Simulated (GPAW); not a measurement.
## Local fields in the dielectric function of Cu2O (Cuprite)

Wanted: the dielectric function of Cu2O (Cuprite), with cost.

Calculated with GPAW 26.7.0; PBE and many-body steps on it, plane waves.

The database entry behind the starting cell differs from later determinations by our own check (0.1 to 0.3 % short, probably kX units), so it need not match the best structure at ambient conditions.

### 1. The starting structure

The structure is cubic, space group Pn-3m (No. 224). Conventional cell: a = 4.260 Å, b = 4.260 Å, c = 4.260 Å, α = 90.00°, β = 90.00°, γ = 90.00°. Nearest to Cu lie 2 O at 1.84 Å. Nearest to O lie 4 Cu at 1.84 Å. Farther neighbours and most contacts between anions are not listed.

As a file:

```cif
data_structure
_symmetry_space_group_name_H-M 'P 1'
_symmetry_Int_Tables_number 1
_cell_length_a 4.2600
_cell_length_b 4.2600
_cell_length_c 4.2600
_cell_angle_alpha 90.000
_cell_angle_beta 90.000
_cell_angle_gamma 90.000
_cell_volume 77.31
loop_
_atom_site_label
_atom_site_type_symbol
_atom_site_fract_x
_atom_site_fract_y
_atom_site_fract_z
_atom_site_occupancy
Cu1 Cu 0.25000 0.25000 0.25000 1
Cu2 Cu 0.25000 0.75000 0.75000 1
Cu3 Cu 0.75000 0.75000 0.25000 1
Cu4 Cu 0.75000 0.25000 0.75000 1
O5 O 0.00000 0.00000 0.00000 1
O6 O 0.50000 0.50000 0.50000 1
```

The cell and positions come from the Crystallography Open Database and are kept as given unless a step says otherwise.

### 2. Empty states on the mesh, 6×6×6 mesh, 102 bands

This step: GPAW 26.7.0; DFT, PBE, plane waves, PAW.

The sums over transitions need many empty states on a uniform mesh; this step solves for them.

Contents of run.py:

```python
import json
import numpy as np
from gpaw.mpi import world
from gpaw import GPAW

calc = GPAW('gs.gpw').fixed_density(kpts={'size': (6, 6, 6), 'gamma': True},
    nbands=119,
    convergence={'bands': 102},
    txt='nscf.txt')
calc.write('full.gpw', mode='all')
res = {}
kpts = calc.get_ibz_k_points()
res['kpts'] = kpts
res['eigenvalues'] = [calc.get_eigenvalues(kpt=k) for k in range(len(kpts))]
res['n_electrons'] = calc.get_number_of_electrons()

if world.rank == 0:
    with open('result.json', 'w') as f:
        json.dump(res, f, default=lambda x: x.tolist())
```

The run is started by

```bash
$ mpirun -n 4 gpaw python run.py
```

Numbers of over 12 decimals in the logs are rounded to 6 here.

The program printed:

```text
Diagonalizing LCAO Hamiltonian
Converting LCAO to pw mode
convergence criteria:
- Maximum integral of absolute [eigenst]ate change: 4e-08 eV^2 / valence electron
maximum number of iterations: 100

SCF iterations
|iter     |     time |      energy | eigst |  dens |
|iter:   1|  |             | +3.81 |       |
|iter:   2|  |             | +2.41 |       |
|iter:   3|  |             | +1.33 |       |
[...]
|iter:  12|  |             | -6.38 |       |
|iter:  13|  |             | -7.02 |       |
|iter:  14|  |             | -7.56c|       |
SCF steps: 14
  __  _  _
 | _ |_)|_||  |
 |__||  | ||/\| - 26.7.0

Input parameters:
  mode=PW(ecut=600.0),
  convergence={'bands': 102},
  gpts=array([25, 25, 25]),
  kpts=MonkhorstPack(size=(6, 6, 6), gamma=True),
  maxiter=100,
  nbands=119,
  occupations=Occupations(name='fermi-dirac', width=0.001, fixmagmom=False),
  parallel={},
  xc=XC(name='PBE')
# Writing to full.gpw (mode='all')
  [... matrices ...]

timing:  # [seconds]
  Total: 0.236  # ━━━━━━━━━━━━━━━━━━━━━━━━━━━━━━━━━━━━━━━━━━━━━━━━━━━━━━━━━━━
```

Wall time 68 s (4 MPI ranks of AMD EPYC 7R43, shared host); peak memory 0.96 GiB; 4.5 min of CPU time.

This step gave:

| Quantity | Value |
| --- | --- |
| gap | 0.5438 eV |
| k of the valence top | 0, 0, 0 |
| k of the conduction bottom | 0, 0, 0 |
| least direct gap | 0.5438 eV |
| k points computed | 20 |
| lowest point of the top converged band, above the valence top | 48.28 eV |

On this mesh the gap is 0.544 eV.

### 3. RPA response

The response function is computed on a frequency grid, with local fields up to the given cutoff.

This step: linear response, RPA, on PBE, plane waves, PAW.

Contents of run.py:

```python
import json
import numpy as np
from gpaw.mpi import world
from gpaw.response.df import DielectricFunction

df = DielectricFunction('full.gpw',
    ecut=50,
    nbands=102,
    eta=0.2,
    frequencies={'type': 'nonlinear', 'domega0': 0.05, 'omega2': 10.0},
    intraband=False,
    txt='df.txt')
res = {'optical': {}, 'eels': []}
for d in 'x':
    y0, y = df.get_dielectric_function(direction=d, xc='RPA', filename=None)
    res['optical'][d] = [y0.real, y0.imag, y.real, y.imag]
res['w'] = df.get_frequencies()
for q_c in [[0.1666666667, 0, 0], [0.5, 0, 0], [0.8333333333, 0, 0], [1.1666666667, 0, 0]]:
    res['eels'].append(df.get_eels_spectrum(q_c=q_c, xc='RPA', filename=None))

if world.rank == 0:
    with open('result.json', 'w') as f:
        json.dump(res, f, default=lambda x: x.tolist())
```

The run is started by

```bash
$ mpirun -n 4 gpaw python run.py
```

The program printed:

```text
Using integrator: PointIntegrator
NonLinearFrequencyDescriptor(from 0.000 to 73.126 eV, 364 points)
Nonperiodic BCs:  [False False False]
Using integrator: PointIntegrator
NonLinearFrequencyDescriptor(from 0.000 to 73.126 eV, 364 points)
Nonperiodic BCs:  [False False False]

Calculating chi0 body with:
    Ground state adapter containing:
    Number of spins: 1
    Number of kpoints: 216
    Number of irreducible kpoints: 20
    Number of completely occupied states: 28
    Number of partially occupied states: 28
    Occupied states memory: 6.675720 M / cpu

    Linear response parametrization:
    q_c: [0.0, 0.0, 0.0]
    Number of frequency points: 364
    Planewave cutoff: 50.0
    Number of bands: 102
    Number of planewaves: 81
    Broadening (eta): 0.2
    comm.size: 4
    kncomm.size: 4
    blockcomm.size: 1

    Memory estimate of potentially large arrays:
        chi0_wGG: 36.441101 M / cpu
Integrating chi0 body.

Symmetries of q_c:
    Direct symmetries (Uq -> q): 24
    Indirect symmetries (TUq -> q): 24
In total 48 allowed symmetries.

  [... matrices ...]
20 groups of equivalent kpoints. 90.740741% reduction.

Integral kind: spectral function

Calculating chi0 optical extensions with:
    Ground state adapter containing:
    Number of spins: 1
    Number of kpoints: 216
    Number of irreducible kpoints: 20
    Number of completely occupied states: 28
    Number of partially occupied states: 28
    Occupied states memory: 6.675720 M / cpu

    Linear response parametrization:
    Number of frequency points: 364
    Planewave cutoff: 50.0
    Number of bands: 102
    Number of planewaves: 81
    Broadening (eta): 0.2
Integrating chi0 head and wings.

Symmetries of q_c:
    Direct symmetries (Uq -> q): 24
    Indirect symmetries (TUq -> q): 24
In total 48 allowed symmetries.

  [... matrices ...]
20 groups of equivalent kpoints. 90.740741% reduction.

Integral kind: spectral function wings

Calculating chi0 body with:
    Ground state adapter containing:
    Number of spins: 1
    Number of kpoints: 216
    Number of irreducible kpoints: 20
    Number of completely occupied states: 28
    Number of partially occupied states: 28
    Occupied states memory: 6.675720 M / cpu

    Linear response parametrization:
    q_c: [0.1666666667, 0.0, 0.0]
    Number of frequency points: 364
    Planewave cutoff: 50.0
    Number of bands: 102
    Number of planewaves: 69
    Broadening (eta): 0.2
    comm.size: 4
    kncomm.size: 4
    blockcomm.size: 1

    Memory estimate of potentially large arrays:
        chi0_wGG: 26.443542 M / cpu
Integrating chi0 body.

Symmetries of q_c:
    Direct symmetries (Uq -> q): 4
    Indirect symmetries (TUq -> q): 4
In total 8 allowed symmetries.

  [... matrices ...]
60 groups of equivalent kpoints. 72.222222% reduction.

Integral kind: spectral function

[... 3 further calls ...]
```

The job ended after 63 s (4 MPI ranks; peak memory 1.4 GiB).

This step gave:

```yaml
eps_at_zero_frequency: 9.297
the_same_without_local_fields: 9.735
```

The static value is 9.30.

The ε₂ has structure finer than the step of the table below, so its rows give means over 2 eV, whole bins alone (the curve runs from 0 to 39.8 eV). Peaks (eV: height): xx, no local fields 3.0: 11.8; xx, local fields 3.0: 11.1.

RPA, broadening 0.2 eV. ε₂ against photon energy; means over each step:

| photon energy (eV) | xx, no local fields | xx, local fields |
| --- | --- | --- |
| 2 | 5.23 | 4.87 |
| 4 | 8.90 | 8.56 |
| 6 | 3.26 | 3.24 |
| 8 | 2.78 | 2.69 |
| 10 | 1.90 | 1.74 |
| 12 | 1.51 | 1.39 |
| 14 | 1.12 | 1.03 |
| 16 | 0.937 | 0.864 |
| 18 | 0.896 | 0.786 |
| 20 | 0.670 | 0.546 |
| 22 | 0.526 | 0.454 |
| 24 | 0.452 | 0.406 |
| 26 | 0.396 | 0.374 |
| 28 | 0.348 | 0.305 |
| 30 | 0.419 | 0.386 |
| 32 | 0.361 | 0.368 |
| 34 | 0.309 | 0.294 |
| 36 | 0.288 | 0.272 |
| 38 | 0.237 | 0.250 |

Optical limit, local fields. Table of loss function, xx by energy loss; read off at these points:

```csv
energy loss (eV),"loss function, xx"
0.0,0
1.0,0.0131
2.0,0.0335
3.0,0.0598
4.0,0.115
5.0,0.216
6.0,0.284
7.0,0.334
8.0,0.350
9.0,0.570
10.0,0.538
11.0,0.578
12.0,0.720
12.2,0.841
13.0,0.745
14.0,0.909
14.2,0.944
15.0,0.824
16.0,0.868
16.4,0.917
17.0,0.887
18.0,0.923
19.0,1.13
20.0,1.03
21.0,0.791
22.0,0.834
23.0,0.711
24.0,0.648
25.0,0.633
26.0,0.577
27.0,0.557
28.0,0.425
29.0,0.427
30.0,0.465
31.0,0.562
31.2,0.579
32.0,0.559
33.0,0.529
34.0,0.455
35.0,0.445
36.0,0.434
37.0,0.430
38.0,0.389
39.0,0.395
```

The -Im 1/eps(q) has structure finer than the step of the table below, so its rows give means over 2.5 eV, whole bins alone (the curve runs from 0 to 39.8 eV). Peaks (eV: height): q = 0.246 1/A 19.20: 1.01, 33.00: 0.663; q = 0.737 1/A 19.60: 0.868, 33.40: 0.677; q = 1.229 1/A 20.60: 0.640, 33.80: 0.632; q = 1.721 1/A 20.20: 0.425, 25.40: 0.496, 37.00: 0.586.

RPA, local fields; q along the first reciprocal vector. Table of -Im 1/eps(q) by energy loss; means over each step:

| energy loss (eV) | q = 0.246 1/A | q = 0.737 1/A | q = 1.229 1/A | q = 1.721 1/A |
| --- | --- | --- | --- | --- |
| 2.5 | 0.0389 | 0.0278 | 0.0246 | 0.0170 |
| 5.0 | 0.195 | 0.160 | 0.102 | 0.0720 |
| 7.5 | 0.327 | 0.261 | 0.198 | 0.161 |
| 10.0 | 0.494 | 0.393 | 0.297 | 0.213 |
| 12.5 | 0.669 | 0.569 | 0.390 | 0.248 |
| 15.0 | 0.764 | 0.657 | 0.489 | 0.323 |
| 17.5 | 0.810 | 0.765 | 0.596 | 0.405 |
| 20.0 | 0.937 | 0.832 | 0.624 | 0.402 |
| 22.5 | 0.709 | 0.672 | 0.581 | 0.406 |
| 25.0 | 0.607 | 0.602 | 0.576 | 0.457 |
| 27.5 | 0.508 | 0.514 | 0.497 | 0.440 |
| 30.0 | 0.503 | 0.515 | 0.499 | 0.438 |
| 32.5 | 0.627 | 0.626 | 0.593 | 0.507 |
| 35.0 | 0.568 | 0.576 | 0.582 | 0.504 |
| 37.5 | 0.561 | 0.578 | 0.587 | 0.561 |

### 4. ALDA response

This step: linear response, ALDA, on PBE, plane waves, PAW.

Edit run.py of step 3 so:

```diff
@@ -14,7 +14,7 @@
 for d in 'x':
-    y0, y = df.get_dielectric_function(direction=d, xc='RPA', filename=None)
+    y0, y = df.get_dielectric_function(direction=d, xc='ALDA', filename=None)
     res['optical'][d] = [y0.real, y0.imag, y.real, y.imag]
 res['w'] = df.get_frequencies()
-for q_c in [[0.1666666667, 0, 0], [0.5, 0, 0], [0.8333333333, 0, 0], [1.1666666667, 0, 0]]:
-    res['eels'].append(df.get_eels_spectrum(q_c=q_c, xc='RPA', filename=None))
+for q_c in [[0.8333333333, 0, 0]]:
+    res['eels'].append(df.get_eels_spectrum(q_c=q_c, xc='ALDA', filename=None))
```

The run is started by

```bash
$ mpirun -n 4 gpaw python run.py
```

The program printed:

```text
Using integrator: PointIntegrator
NonLinearFrequencyDescriptor(from 0.000 to 73.126 eV, 364 points)
Nonperiodic BCs:  [False False False]
Using integrator: PointIntegrator
NonLinearFrequencyDescriptor(from 0.000 to 73.126 eV, 364 points)
Nonperiodic BCs:  [False False False]

Calculating chi0 body with:
    Ground state adapter containing:
    Number of spins: 1
    Number of kpoints: 216
    Number of irreducible kpoints: 20
    Number of completely occupied states: 28
    Number of partially occupied states: 28
    Occupied states memory: 6.675720 M / cpu

    Linear response parametrization:
    q_c: [0.0, 0.0, 0.0]
    Number of frequency points: 364
    Planewave cutoff: 50.0
    Number of bands: 102
    Number of planewaves: 81
    Broadening (eta): 0.2
    comm.size: 4
    kncomm.size: 4
    blockcomm.size: 1

    Memory estimate of potentially large arrays:
        chi0_wGG: 36.441101 M / cpu
Integrating chi0 body.

Symmetries of q_c:
    Direct symmetries (Uq -> q): 24
    Indirect symmetries (TUq -> q): 24
In total 48 allowed symmetries.

  [... matrices ...]
20 groups of equivalent kpoints. 90.740741% reduction.

Integral kind: spectral function

Calculating chi0 optical extensions with:
    Ground state adapter containing:
    Number of spins: 1
    Number of kpoints: 216
    Number of irreducible kpoints: 20
    Number of completely occupied states: 28
    Number of partially occupied states: 28
    Occupied states memory: 6.675720 M / cpu

    Linear response parametrization:
    Number of frequency points: 364
    Planewave cutoff: 50.0
    Number of bands: 102
    Number of planewaves: 81
    Broadening (eta): 0.2
Integrating chi0 head and wings.

Symmetries of q_c:
    Direct symmetries (Uq -> q): 24
    Indirect symmetries (TUq -> q): 24
[...]
(l,m)   max weight  avg weight  included
[...]
In total: 0.999999 of the surface norm square is covered on average
      In total: 0.999999 of the surface norm square could be covered on average

    RSHE of atom 2
      (l,m)   max weight  avg weight  included
[...]
[... further lines of this kind ...]
      In total: 0.999999 of the surface norm square is covered on average
      In total: 0.999999 of the surface norm square could be covered on average

[...]
(4,-2)  0.00012800  0.00000755  yes
      (4,-1)  0.00001600  0.00000094  yes
[...]
[... further lines of this kind ...]
[...]
[... matrices ...]

Calculating chi0 body with:
    Ground state adapter containing:
    Number of spins: 1
    Number of kpoints: 216
    Number of irreducible kpoints: 20
    Number of completely occupied states: 28
    Number of partially occupied states: 28
    Occupied states memory: 6.675720 M / cpu

    Linear response parametrization:
    q_c: [0.8333333333, 0.0, 0.0]
    Number of frequency points: 364
    Planewave cutoff: 50.0
    Number of bands: 102
    Number of planewaves: 69
    Broadening (eta): 0.2
    comm.size: 4
    kncomm.size: 4
    blockcomm.size: 1

    Memory estimate of potentially large arrays:
        chi0_wGG: 26.443542 M / cpu
Integrating chi0 body.

Symmetries of q_c:
    Direct symmetries (Uq -> q): 4
    Indirect symmetries (TUq -> q): 4
In total 8 allowed symmetries.

  [... matrices ...]
60 groups of equivalent kpoints. 72.222222% reduction.

Integral kind: spectral function

Calculating ALDA kernel
Calculating f(G)
    Calculating PAW corrections

[...]
RSHE of atom 4
      (l,m)   max weight  avg weight  included
      In total: 1.000000 of the surface norm square is covered on average
      In total: 1.000000 of the surface norm square could be covered on average

    RSHE of atom 5
      (l,m)   max weight  avg weight  included
      In total: 1.000000 of the surface norm square is covered on average
      In total: 1.000000 of the surface norm square could be covered on average
```

The job ended after 38 s (4 MPI ranks; peak memory 1.5 GiB; 2.5 min of CPU time).

Numbers from this step:

* ε at zero frequency: 9.429
* the same without local fields: 9.735

The static value is 9.43.

### 5. RPA response, local-field cutoff (6×6×6 mesh, 102 bands, screening to 5 eV, broadening 0.2 eV)

This step: linear response, RPA, on PBE, plane waves, PAW.

Edit run.py of step 4 so:

```diff
@@ -6,3 +6,3 @@
 df = DielectricFunction('full.gpw',
-    ecut=50,
+    ecut=5,
     nbands=102,
@@ -14,3 +14,3 @@
 for d in 'x':
-    y0, y = df.get_dielectric_function(direction=d, xc='ALDA', filename=None)
+    y0, y = df.get_dielectric_function(direction=d, xc='RPA', filename=None)
     res['optical'][d] = [y0.real, y0.imag, y.real, y.imag]
@@ -18,3 +18,3 @@
 for q_c in [[0.8333333333, 0, 0]]:
-    res['eels'].append(df.get_eels_spectrum(q_c=q_c, xc='ALDA', filename=None))
+    res['eels'].append(df.get_eels_spectrum(q_c=q_c, xc='RPA', filename=None))
```

The run is started by

```bash
$ mpirun -n 4 gpaw python run.py
```

The program printed:

```text
Using integrator: PointIntegrator
NonLinearFrequencyDescriptor(from 0.000 to 73.126 eV, 364 points)
Nonperiodic BCs:  [False False False]
Using integrator: PointIntegrator
NonLinearFrequencyDescriptor(from 0.000 to 73.126 eV, 364 points)
Nonperiodic BCs:  [False False False]

Calculating chi0 body with:
    Ground state adapter containing:
    Number of spins: 1
    Number of kpoints: 216
    Number of irreducible kpoints: 20
    Number of completely occupied states: 28
    Number of partially occupied states: 28
    Occupied states memory: 6.675720 M / cpu

    Linear response parametrization:
    q_c: [0.0, 0.0, 0.0]
    Number of frequency points: 364
    Planewave cutoff: 5.0
    Number of bands: 102
    Number of planewaves: 1
    Broadening (eta): 0.2
    comm.size: 4
    kncomm.size: 4
    blockcomm.size: 1

    Memory estimate of potentially large arrays:
        chi0_wGG: 0.0055542 M / cpu
Integrating chi0 body.

Symmetries of q_c:
    Direct symmetries (Uq -> q): 24
    Indirect symmetries (TUq -> q): 24
In total 48 allowed symmetries.

  [... matrices ...]
20 groups of equivalent kpoints. 90.740741% reduction.

Integral kind: spectral function

Calculating chi0 optical extensions with:
    Ground state adapter containing:
    Number of spins: 1
    Number of kpoints: 216
    Number of irreducible kpoints: 20
    Number of completely occupied states: 28
    Number of partially occupied states: 28
    Occupied states memory: 6.675720 M / cpu

    Linear response parametrization:
    Number of frequency points: 364
    Planewave cutoff: 5.0
    Number of bands: 102
    Number of planewaves: 1
    Broadening (eta): 0.2
Integrating chi0 head and wings.

Symmetries of q_c:
    Direct symmetries (Uq -> q): 24
    Indirect symmetries (TUq -> q): 24
In total 48 allowed symmetries.

  [... matrices ...]
20 groups of equivalent kpoints. 90.740741% reduction.

Integral kind: spectral function wings

Calculating chi0 body with:
    Ground state adapter containing:
    Number of spins: 1
    Number of kpoints: 216
    Number of irreducible kpoints: 20
    Number of completely occupied states: 28
    Number of partially occupied states: 28
    Occupied states memory: 6.675720 M / cpu

    Linear response parametrization:
    q_c: [0.8333333333, 0.0, 0.0]
    Number of frequency points: 364
    Planewave cutoff: 5.0
    Number of bands: 102
    Number of planewaves: 1
    Broadening (eta): 0.2
    comm.size: 4
    kncomm.size: 4
    blockcomm.size: 1

    Memory estimate of potentially large arrays:
        chi0_wGG: 0.0055542 M / cpu
Integrating chi0 body.

Symmetries of q_c:
    Direct symmetries (Uq -> q): 4
    Indirect symmetries (TUq -> q): 4
In total 8 allowed symmetries.

  [... matrices ...]
60 groups of equivalent kpoints. 72.222222% reduction.

Integral kind: spectral function
```

Wall time 24 s (4 MPI ranks); peak memory 1.2 GiB.

This step gave:

* ε at zero frequency: 9.735
* the same without local fields: 9.735

The static value is 9.74.

RPA, broadening 0.2 eV. The ε₂ by photon energy; read off at these points:

```
photon energy (eV)  xx, no local fields  xx, local fields
                 0                    0                 0
                 1                 1.66              1.66
                 2                 3.58              3.58
                 3                 11.8              11.8
                 4                 8.93              8.93
                 5                 4.30              4.30
                 6                 3.51              3.51
                 7                 2.75              2.75
                 8                 2.92              2.92
                 9                 1.84              1.84
                10                 2.03              2.03
                11                 1.78              1.78
                12                 1.47              1.47
                13                 1.30              1.30
                14                 1.08              1.08
                15                 1.01              1.01
                16                0.935             0.935
                17                0.851             0.851
                18                0.929             0.929
                19                0.750             0.750
                20                0.723             0.723
                21                0.582             0.582
                22                0.492             0.492
                23                0.498             0.498
                24                0.442             0.442
                25                0.453             0.453
                26                0.406             0.406
                27                0.344             0.344
                28                0.345             0.345
                29                0.394             0.394
                30                0.432             0.432
                31                0.417             0.417
                32                0.347             0.347
                33                0.331             0.331
                34                0.305             0.305
                35                0.287             0.287
                36                0.287             0.287
                37                0.277             0.277
                38                0.242             0.242
                39                0.199             0.199
```

(Part 1 of 2 ends here.)

[Paths, hosts, dates, memory and timing lines, banners, echoed tables and standing remarks are left out of the program output.]

[Logs are printed without paths, hosts, clocks, repeated set-up lines and the standing remarks that a program may print on its own settings, such as how far it seeks lower states.]

[Runs of the session that timed out or met a known fault of the program may be left out.]

[Hosts, paths, dates, database ids (printed as entryN), source tags and the programs' standing remarks are cut or masked in the printed files.]
